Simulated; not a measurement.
**Bands by layer and vacuum level of the (100) face of hcp Tl (10-atom slab)**

How far below the vacuum do the levels of the (100) face of hcp Tl (10-atom slab) lie, and where along the normal do they sit? Spin–orbit coupling is left out of the bands unless a step names it.

Program: an electronic-structure code. Level of theory: DFT, PBEsol, plane-wave PAW, default files, scalar-relativistic. Results are calculated unless marked as measured.

## 1. Set-up

Symmetry: P6_3/mmc, No. 194, hexagonal system. Conventional cell: a = 3.456 Å, b = 3.456 Å, c = 5.525 Å, α = 90.00°, β = 90.00°, γ = 120.00°. Tl has 12 Tl at 3.41 to 3.46 Å nearest.

As a file:

```cif
data_structure
_symmetry_space_group_name_H-M 'P6_3/mmc'
_symmetry_Int_Tables_number 194
_cell_length_a 3.4560
_cell_length_b 3.4560
_cell_length_c 5.5250
_cell_angle_alpha 90.000
_cell_angle_beta 90.000
_cell_angle_gamma 120.000
_cell_volume 57.15
loop_
_atom_site_label
_atom_site_type_symbol
_atom_site_symmetry_multiplicity
_atom_site_Wyckoff_symbol
_atom_site_fract_x
_atom_site_fract_y
_atom_site_fract_z
_atom_site_occupancy
Tl1 Tl 2 c 0.66667 0.33333 0.75000 1
```

## 2. The crystal that the slab is cut from

The crystal itself, as given and without relaxation, is the reference for what the surface changes.

input.yaml reads:

```yaml
crystal:
  lattice:
    - [3.456, 0.0, 0.0]
    - [-1.728, 2.9929837955, 0.0]
    - [0.0, 0.0, 5.525]
  atoms:
    - { symbol: Tl, position: [0.6666666667, 0.3333333333, 0.75] }
    - { symbol: Tl, position: [0.3333333333, 0.6666666667, 0.25] }
kpoints:
  mp_grid: { grid: [12, 12, 8] }
scf:
  occupations: { method: fermi_dirac, width: 0.05 }
  n_extra_bands: 12
hamiltonian:
  xc: pbesol
  pseudopotentials: { kind: paw }
output:
  forces: true
  stress: true
  efg: { contact_densities: true }
  dos:
    projected: true
    de: 0.05
    e_range: [-30, 12]
    nscf_kmesh: { grid: [18, 18, 10] }
```

The run is started by

```bash
$ dft run input.yaml --threads 4 --pin off --max-ram 12288MiB --backend cpu --events-out ev --progress --plain --runs-dir out
```

Numbers of over 12 decimals in the logs are rounded to 6 here.

Output:

```text
scf.n_extra_bands = 12 over 13 filled bands (N_el = 26.0): the run solves 25 bands
Tl: output.efg is read without spin–orbit coupling, which moves field gradients at and beside such atoms by some per cent and up to a factor of two; PAW files take it under magnetization.noncollinear and magnetization.spin_orbit
Engine: dft, x86_64-unknown-linux-gnu
Pseudopotentials: kind: paw
Pseudopotential: Tl, paw, valence charge 13, recommended cutoff 420 eV (normal), Tl.paw
Functional definition: PBEsol
  exchange = pbesol_x
  correlation = pbesol_c
Crystal: 2 atoms, lattice volume = 57.149 Å³
Basis set: ecut = 420 eV, 1105 PW (Γ), exchange–correlation on 48×48×80 points (8 copies of the dense FFT grid, shifted against one another)
Bands: 25, of which v1, the nominal top of the filled ones, is band 13 counted from 1 (12 counted from 0)
Symmetry: 24 space group operations
Space group: P63/mmc (ITA 194), of the structure as read, at distance tolerance 3.9e-5 Å
k-points: 95 of 1152
Non-local potential: Tl, projectors of the file, l = 0: 2, l = 1: 2, l = 2: 2, l = 3: 1
PAW form: soft (Blöchl's): semilocal exchange-correlation on the pseudo side does not see the compensation charge
PAW frozen core: Tl, regenerated for the run's functional, and the local potential with it (the file was generated under x = pbe(κ = 0.804, μ = 0.219515), c = pbe(β = 0.066725))
PAW one-centre angular grid: Tl, 590 points (default); XC on 64 Gauss nodes
Initial density: superposition of atomic densities (neutral atoms: chi_scale 0, normalization atom), corrected by the library's trained network
Initial wavefunctions: pseudopotential atomic-orbital guess
Functional: x = pbesol(κ = 0.804, μ = 0.123457), c = pbesol(β = 0.046)
SCF iter   1: F=—  HF=-22591.355720 eV  |F-HF|=—  |Δ(HF+E_count)|=         —  Δρ=2.50e-3  dr2=4.07e-3  ethr=1.77e-3  ⟨swp⟩=5.9  Hψ=11870  notcnv=0  defer=116
preconditioner: auto → Kerker (q_TF=auto, 2.393 Å⁻¹)  [metal: Δε(μ)=0.043 eV  Ē_g=19.462 eV  σ=0.050 eV  W_gap=0.21  n_scr=22 (ndim 8)  ℏωp=25.0 eV  f_vac=0.000  D(μ)=0.86/eV (n_scr^D=2)]
SCF iter   2: F=—  HF=-22591.352612 eV  |F-HF|=—  |Δ(HF+E_count)|=   3.11e-3  Δρ=1.13e-3  dr2=1.02e-3  ethr=1.57e-5  ⟨swp⟩=2.9  Hψ=4543  notcnv=0  defer=311
SCF iter   3: F=—  HF=-22591.352229 eV  |F-HF|=—  |Δ(HF+E_count)|=   3.83e-4  Δρ=2.76e-4  dr2=4.46e-5  ethr=3.93e-6  ⟨swp⟩=2.1  Hψ=2944  notcnv=0  defer=311
SCF iter   4: F=—  HF=-22591.352225 eV  |F-HF|=—  |Δ(HF+E_count)|=   3.88e-6  Δρ=7.41e-5  dr2=4.16e-6  ethr=1.71e-7  ⟨swp⟩=2.0  Hψ=3077  notcnv=0  defer=311
SCF iter   5: F=—  HF=-22591.352224 eV  |F-HF|=—  |Δ(HF+E_count)|=   6.97e-7  Δρ=1.78e-5  dr2=1.90e-7  ethr=1.60e-8  ⟨swp⟩=2.0  Hψ=2983  notcnv=0  defer=311
SCF iter   6: F=-22591.352224 eV  HF=-22591.352224 eV  |F-HF|=2.89e-9  |Δ(HF+E_count)|=   1.14e-8  Δρ=6.60e-6  dr2=1.75e-8  ethr=3.85e-10  ⟨swp⟩=9.2  Hψ=10506  notcnv=0
SCF 1 converged in 6 iterations: F = -22591.352224 eV  dr2 = 1.75e-8
  greatest PAW one-centre occupation: 0.962 electrons in one spin orbital (limit 2), on the Tl atom at site 1 (counted from 0), in its partial waves of l = 2
NSCF: frozen V_eff on 222 k-points
SCF converged after 6 iterations
Free energy (F): -22591.352224 eV
Harris-Foulkes:  -22591.352224 eV  (|F-HF|=2.89e-9)
Internal energy: -22591.345296 eV  (E = F + TS)
E sigma→0 (E₀):  -22591.348760 eV
Entropy (-TS):   -0.006928 eV (-3.464 meV/atom)
Fermi energy:    10.254880 eV
--- Per-component energies (eV) ---
  E_band       = 12.620681
  E_kinetic    = 667.231467
  E_local      = -1749.898529  (includes V_loc(G=0)·N_el)
  E_nonlocal   = 638.268771
  E_hartree    = 644.382870
  E_xc         = -457.827891
  E_vxc        = -284.753089  (∫ρ·V_xc dr)
  E_paw        = -20034.768418  (= ΣΔE_a)
  E_vpaw       = -546.990619  (= ΣTr[D̂ρ^β])
  E_aug_tail   = 0.000068  (compensation charges beyond the density's cutoff)
  E_ewald      = -2298.810164
  E_core_change = 0.076530  (= ΣΔE_core)
  E_smearing   = -0.006928  (= −TS)
  E_closure    = -0.000000  (closes the sum)
  Σ components = -22591.352224   (vs F -22591.352224, Δ=0.00e0)
--- Forces (eV/Å), atoms counted from 1 ---
  atom   1  Tl     0.00000000    -0.00000000     0.00000000
  atom   2  Tl     0.00000000     0.00000000     0.00000000
  max |Σ_I F_I| component: 1.16e-18 eV/Å
--- Stress (GPa, compression-positive) ---
        0.097160       0.000000       0.000000
        0.000000       0.097160       0.000000
        0.000000       0.000000      -0.197044
  P = ⅓ Tr σ = -0.0009 GPa (-0.009 kbar)
--- PAW observables at the nuclei: V_zz in 10²¹ V/m², potentials from the cell's mean, atoms counted from 1 ---
  atom   1  Tl V_zz =    -1.393791   η = 0.0000   by run symmetry: allowed
            electrostatic potential = -17135.665513 V   contact ρ = 15264584.348480 e/Å³
  atom   2  Tl V_zz =    -1.393791   η = 0.0000   by run symmetry: allowed
            electrostatic potential = -17135.665513 V   contact ρ = 15264584.348480 e/Å³
--- Band table (eV; the first three rows and the last of 95) ---
  k-point 0: bands = [... 9 lower, -0.8101, 0.1686, 5.1284, 7.3607, 18.2058, 18.2058, 20.2877, 20.2877, ... 8 higher]
  k-point 1: bands = [... 9 lower, -0.8157, 0.2542, 4.4684, 8.1906, 18.2746, 18.2746, 19.9856, 20.2058, ... 8 higher]
  k-point 2: bands = [... 9 lower, -0.8344, 0.5174, 3.4100, 9.7577, 17.8933, 18.4758, 18.4758, 19.9666, ... 8 higher]
  k-point 94: bands = [... 9 lower, -0.7991, 6.1609, 6.1609, 9.2995, 9.2995, 10.4185, 10.4185, 17.8814, ... 8 higher]
```

The job ended after 3.7 s (4 threads of Intel Xeon Platinum 8488C (Sapphire Rapids), shared host; peak memory 0.48 GiB; 12 s of CPU time).

Numbers from this step:

| Quantity | Value |
| --- | --- |
| free energy | -22591.3522 eV |
| energy at zero smearing | -22591.3488 eV |
| smearing term TS | 0.006928 eV |
| Fermi energy | 10.25 eV |
| symmetry operations | 24 |
| pressure | -9.08e-4 GPa |
| zero of energy | Fermi level |
| share of occupied states in no projected shell | 0.0015 of the occupied states in the window |
| DOS at the Fermi level | 0.7528 states/eV/cell |

Recipe: projected DOS times atomic cross section and asymmetry factor (linear light, 30° from the polarisation), occupied states only, Fermi edge at 300 K, a Lorentzian width of 0.05 eV growing by 0 eV per eV of binding energy, and a resolution of 0.1 eV. Curves are cut 10 eV under the photon energy, above any shell that the free atom's threshold puts out of reach, or at the lower edge of the window: 10.2 eV at 21.2 eV, 13.4 eV at 150 eV, 13.4 eV at 400 eV, 13.4 eV at 1486.7 eV and 13.4 eV at 5414.7 eV. Matrix elements of the solid and inelastic losses aren't modelled, nor non-dipole terms, which matter above 3 keV.

How the area divides among the shells (%):

```
shell  21.2 eV  150 eV  400 eV  1486.7 eV  5414.7 eV
Tl 6s     20.6     2.6     6.2        2.3        4.6
Tl 6p     79.4     0.6     1.5        0.9        1.8
Tl 5d      0.0    96.8    92.3       96.8       93.6
```

Cross sections used, in Mb an electron:

```
shell  21.2 eV  150 eV  400 eV  1486.7 eV  5414.7 eV
Tl 6s     0.21  0.0087  0.0028     4.1e-4     4.6e-5
Tl 6p     0.60  0.0040  0.0011     1.9e-4     2.0e-5
Tl 5d        -   0.042   0.013     0.0032     1.7e-4
```

At the Fermi level the DOS is 0.75 states/eV a cell, and on the broadened curves Tl 6p holds 73 % of the total there.

## 3. Relaxation

System of this step: Tl. The cell holds 10 atoms: 10 Tl. Cell: a = 3.456 Å, b = 5.525 Å, c = 28.970 Å, α = 90.0°, β = 90.0°, γ = 90.0°. It derives from Tl. How the cell was made: stoichiometric; both faces alike. Regions: L1, 1 atom (1 Tl); L2, 1 atom (1 Tl); L3, 1 atom (1 Tl); mid, 2 atoms (2 Tl); rest, 5 atoms (5 Tl). Vacuum lies along c.

Levels and vacuum steps follow bond lengths, so the atoms are relaxed first. 4 atoms are held to stand for the bulk.

input.yaml reads:

```yaml
crystal:
  lattice:
    - [3.456, 0.0, 0.0]
    - [0.0, 5.525, 0.0]
    - [0.0, 0.0, 28.9695964471]
  atoms:
    - { symbol: Tl, position: [0.25, 0.25, 0.723848414] }
    - { symbol: Tl, position: [0.75, 0.75, 0.689410197] }
    - { symbol: Tl, position: [0.75, 0.25, 0.620533761] }
    - { symbol: Tl, position: [0.25, 0.75, 0.586095544] }
    - { symbol: Tl, position: [0.25, 0.25, 0.517219109] }
    - { symbol: Tl, position: [0.75, 0.75, 0.482780891] }
    - { symbol: Tl, position: [0.75, 0.25, 0.413904456] }
    - { symbol: Tl, position: [0.25, 0.75, 0.379466239] }
    - { symbol: Tl, position: [0.25, 0.25, 0.310589803] }
    - { symbol: Tl, position: [0.75, 0.75, 0.276151586] }
kpoints:
  mp_grid: { grid: [10, 6, 1] }
scf:
  occupations: { method: fermi_dirac, width: 0.05 }
  n_extra_bands: 10
hamiltonian:
  xc: pbesol
  pseudopotentials: { kind: paw }
output:
  forces: true
  write_potential: true
  volumetric_format: []
relax:
  f_tol: 0.03
  max_steps: 45
  constraints: [{ sites: [3, 4, 5, 6] }]
```

Output:

```text
[...]
Crystal: 10 atoms, lattice volume = 553.157 Å³
Basis set: ecut = 420 eV, 10817 PW (Γ), exchange–correlation on 48×80×400 points (8 copies of the dense FFT grid, shifted against one another)
Bands: 75, of which v1, the nominal top of the filled ones, is band 65 counted from 1 (64 counted from 0)
Symmetry: 8 space group operations
[...]
k-points: 24 of 60
[...]
SCF iter   1: F=—  HF=-112955.951309 eV  |F-HF|=—  |Δ(HF+E_count)|=         —  Δρ=2.07e-3  dr2=3.85e-2  ethr=1.77e-3  ⟨swp⟩=7.2  Hψ=7442  notcnv=0  defer=8
[...]
SCF iter   6: F=-112955.938522 eV  HF=-112955.938522 eV  |F-HF|=7.83e-8  |Δ(HF+E_count)|=   6.29e-7  Δρ=4.30e-6  dr2=2.23e-7  ethr=3.09e-9  ⟨swp⟩=8.3  Hψ=15763  notcnv=0
SCF 1 converged in 6 iterations: F = -112955.938522 eV  dr2 = 2.23e-7
[...]
relax step   1: F+E_penalty+E_count = -112955.93852197 eV  Δ(F+E_penalty+E_count) = +0.000e0 eV  max|allowed force component| = 1.313e-1 eV/Å  Δτ_max = 0.0000 Å  (6 SCF iters, dr2 threshold 2.25e-5 eV, accepted)
[...]
iter 1 solved again at ethr=1.04e-6 eV; its pass at ethr=3.10e-3 eV (dr2=1.36e-3 eV) is discarded
[...]
SCF iter   5: F=-112955.953972 eV  HF=-112955.953972 eV  |F-HF|=1.65e-7  |Δ(HF+E_count)|=   6.84e-7  Δρ=5.81e-6  dr2=3.84e-7  ethr=8.29e-10  ⟨swp⟩=10.1  Hψ=15265  notcnv=0
SCF 2 converged in 5 iterations: F = -112955.953972 eV  dr2 = 3.84e-7
relax step   2: F+E_penalty+E_count = -112955.95397179 eV  Δ(F+E_penalty+E_count) = -1.545e-2 eV  max|allowed force component| = 7.645e-2 eV/Å  Δτ_max = 0.0632 Å  (5 SCF iters, dr2 threshold 1.08e-6 eV, accepted)
SCF iter   1: F=—  HF=-112955.962883 eV  |F-HF|=—  |Δ(HF+E_count)|=         —  Δρ=9.59e-4  dr2=4.81e-3  ethr=5.55e-5  ⟨swp⟩=5.5  Hψ=5249  notcnv=0  defer=44
[...]
SCF iter   7: F=-112955.961855 eV  HF=-112955.961855 eV  |F-HF|=2.36e-9  |Δ(HF+E_count)|=   6.71e-8  Δρ=9.68e-7  dr2=9.64e-9  ethr=7.69e-11  ⟨swp⟩=9.0  Hψ=13179  notcnv=0
SCF 3 converged in 7 iterations: F = -112955.961855 eV  dr2 = 9.64e-9
relax step   3: F+E_penalty+E_count = -112955.96185501 eV  Δ(F+E_penalty+E_count) = -7.883e-3 eV  max|allowed force component| = 3.169e-2 eV/Å  Δτ_max = 0.1145 Å  (7 SCF iters, accepted)
SCF iter   1: F=—  HF=-112955.963304 eV  |F-HF|=—  |Δ(HF+E_count)|=         —  Δρ=2.38e-4  dr2=2.95e-4  ethr=1.85e-6  ⟨swp⟩=3.9  Hψ=4638  notcnv=0  defer=42
[...]
SCF iter   6: F=-112955.963050 eV  HF=-112955.963050 eV  |F-HF|=4.21e-9  |Δ(HF+E_count)|=   4.31e-9  Δρ=8.52e-7  dr2=5.67e-9  ethr=7.69e-11  ⟨swp⟩=9.0  Hψ=13161  notcnv=0
SCF 4 converged in 6 iterations: F = -112955.963050 eV  dr2 = 5.67e-9
relax step   4: F+E_penalty+E_count = -112955.96305011 eV  Δ(F+E_penalty+E_count) = -1.195e-3 eV  max|allowed force component| = 3.054e-3 eV/Å  Δτ_max = 0.0206 Å  (6 SCF iters, accepted)
NSCF: frozen V_eff on 24 k-points
the band table was solved once a step of the walk had ended and its energy, with any forces and stress, was formed, with the checks that follow a solve (8219 applications of the Hamiltonian). They found nothing against the state; the energy, forces and stress were not computed again (output.eigenvalues in the input reference)
WARN: The output density's exchange-correlation potential varies sharply where the density is thin. Do not read a vacuum level from v_tot or v_xc, or from such a field of the output density. On a cell that repeats whose density bears no net charge and no dipole along the vacuum's axis use v_es (v_loc + v_h of the components); under efield.dipole_correction with no amplitude use v_es + v_field, which holds any externa [...]
SCF converged after 6 iterations
Free energy (F): -112955.963050 eV
[...]
Internal energy: -112955.930984 eV  (E = F + TS)
E sigma→0 (E₀):  -112955.947017 eV
Entropy (-TS):   -0.032066 eV (-3.207 meV/atom)
Fermi energy:    3.520500 eV
[...]
--- Forces (eV/Å), atoms counted from 1 ---
  atom   1  Tl    -0.00000000     0.00000000     0.00305409
  atom   2  Tl     0.00000000     0.00000000    -0.00128220
  atom   3  Tl     0.00000000     0.00000000     0.00234475
  atom   4  Tl     0.00000000     0.00000000     0.05748330
  atom   5  Tl     0.00000000     0.00000000    -0.08628980
  atom   6  Tl     0.00000000     0.00000000     0.08628980
  atom   7  Tl     0.00000000     0.00000000    -0.05748330
  atom   8  Tl     0.00000000     0.00000000    -0.00234475
  atom   9  Tl     0.00000000     0.00000000     0.00128220
  atom  10  Tl    -0.00000000     0.00000000    -0.00305409
  max |Σ_I F_I| component: 4.77e-18 eV/Å
--- Band table (eV; the first three rows and the last of 24) ---
  k-point 0: bands = [... 61 lower, 1.3142, 2.1375, 2.6656, 2.7671, 3.1492, 4.1263, 4.2894, 4.8624, ... 6 higher]
  k-point 1: bands = [... 61 lower, 2.0895, 2.2960, 2.5074, 3.0013, 3.9958, 4.3618, 4.6969, 5.5393, ... 6 higher]
  k-point 2: bands = [... 61 lower, 2.3966, 3.1009, 3.8710, 4.3375, 4.5890, 4.6480, 5.8352, 6.0405, ... 6 higher]
  k-point 23: bands = [... 61 lower, 1.3629, 1.6230, 1.6230, 1.9503, 1.9503, 2.5633, 2.5633, 2.8277, ... 6 higher]
--- Relaxed structure (4 steps of the walk, 4 accepted, 0 SCFs on fresh bases) ---
  F+E_penalty+E_count = -112955.96305011 eV   max|allowed force component| = 3.054e-3 eV/Å
  atoms:
    - { symbol: Tl, position: [0.25, 0.25, 0.718427] }
    - { symbol: Tl, position: [0.75, 0.750000, 0.691226] }
    - { symbol: Tl, position: [0.75, 0.25, 0.618915] }
    - { symbol: Tl, position: [0.25, 0.750000, 0.586095544] }
    - { symbol: Tl, position: [0.25, 0.25, 0.517219] }
    - { symbol: Tl, position: [0.75, 0.750000, 0.482780891] }
    - { symbol: Tl, position: [0.75, 0.25, 0.413904] }
    - { symbol: Tl, position: [0.25, 0.750000, 0.381085] }
    - { symbol: Tl, position: [0.25, 0.25, 0.308774] }
    - { symbol: Tl, position: [0.75, 0.750000, 0.281573] }
```

Wall time 38 s (4 threads); peak memory 1.6 GiB.

Relaxation path:

```
step  energy less that of the first step (eV)  largest force component (eV/Å)
   1                                   0.0000                          0.1313
   2                                  -0.0155                          0.0764
   3                                  -0.0233                          0.0317
   4                                  -0.0245                          0.0031
```

The run keeps the 8 symmetry operations that it works with, so distortions that break them were not tested.

The atoms that moved most (Å):

```
atom     dx     dy      dz  length
 Tl1  0.000  0.000  -0.157   0.157
Tl10  0.000  0.000   0.157   0.157
 Tl9  0.000  0.000  -0.053   0.053
 Tl2  0.000  0.000   0.053   0.053
 Tl3  0.000  0.000  -0.047   0.047
 Tl8  0.000  0.000   0.047   0.047
```

The relaxed structure:

```cif
data_structure
_symmetry_space_group_name_H-M 'P 1'
_symmetry_Int_Tables_number 1
_cell_length_a 3.4560
_cell_length_b 5.5250
_cell_length_c 28.9696
_cell_angle_alpha 90.000
_cell_angle_beta 90.000
_cell_angle_gamma 90.000
_cell_volume 553.16
loop_
_atom_site_label
_atom_site_type_symbol
_atom_site_fract_x
_atom_site_fract_y
_atom_site_fract_z
_atom_site_occupancy
Tl1 Tl 0.25000 0.25000 0.71843 1
Tl2 Tl 0.75000 0.75000 0.69123 1
Tl3 Tl 0.75000 0.25000 0.61892 1
Tl4 Tl 0.25000 0.75000 0.58610 1
Tl5 Tl 0.25000 0.25000 0.51722 1
Tl6 Tl 0.75000 0.75000 0.48278 1
Tl7 Tl 0.75000 0.25000 0.41390 1
Tl8 Tl 0.25000 0.75000 0.38108 1
Tl9 Tl 0.25000 0.25000 0.30877 1
Tl10 Tl 0.75000 0.75000 0.28157 1
```

Numbers from this step:

```yaml
free_energy: -112955.9631 eV
energy_at_zero_smearing: -112955.9470 eV
smearing_term_ts: 0.03207 eV
fermi_energy: 3.520 eV
symmetry_operations: 8
work_function_upper_face: 3.700 eV
work_function_lower_face: 3.700 eV
```

The relaxation ends 2.5 meV an atom lower, with a largest force component of 0.0031 eV/Å on the free atoms.

[end of part 1 of 3]

[Logs are printed without paths, hosts, clocks, repeated set-up lines and the standing remarks that a program may print on its own settings, such as how far it seeks lower states.]

[Hosts, paths, dates, database ids (printed as entryN), source tags and the programs' standing remarks are cut or masked in the printed files.]

[Maps of the electrostatic potential energy from the program leave out the sawtooth potential of an applied field or a dipole correction, so their vacuum need not be flat; work functions include it.]
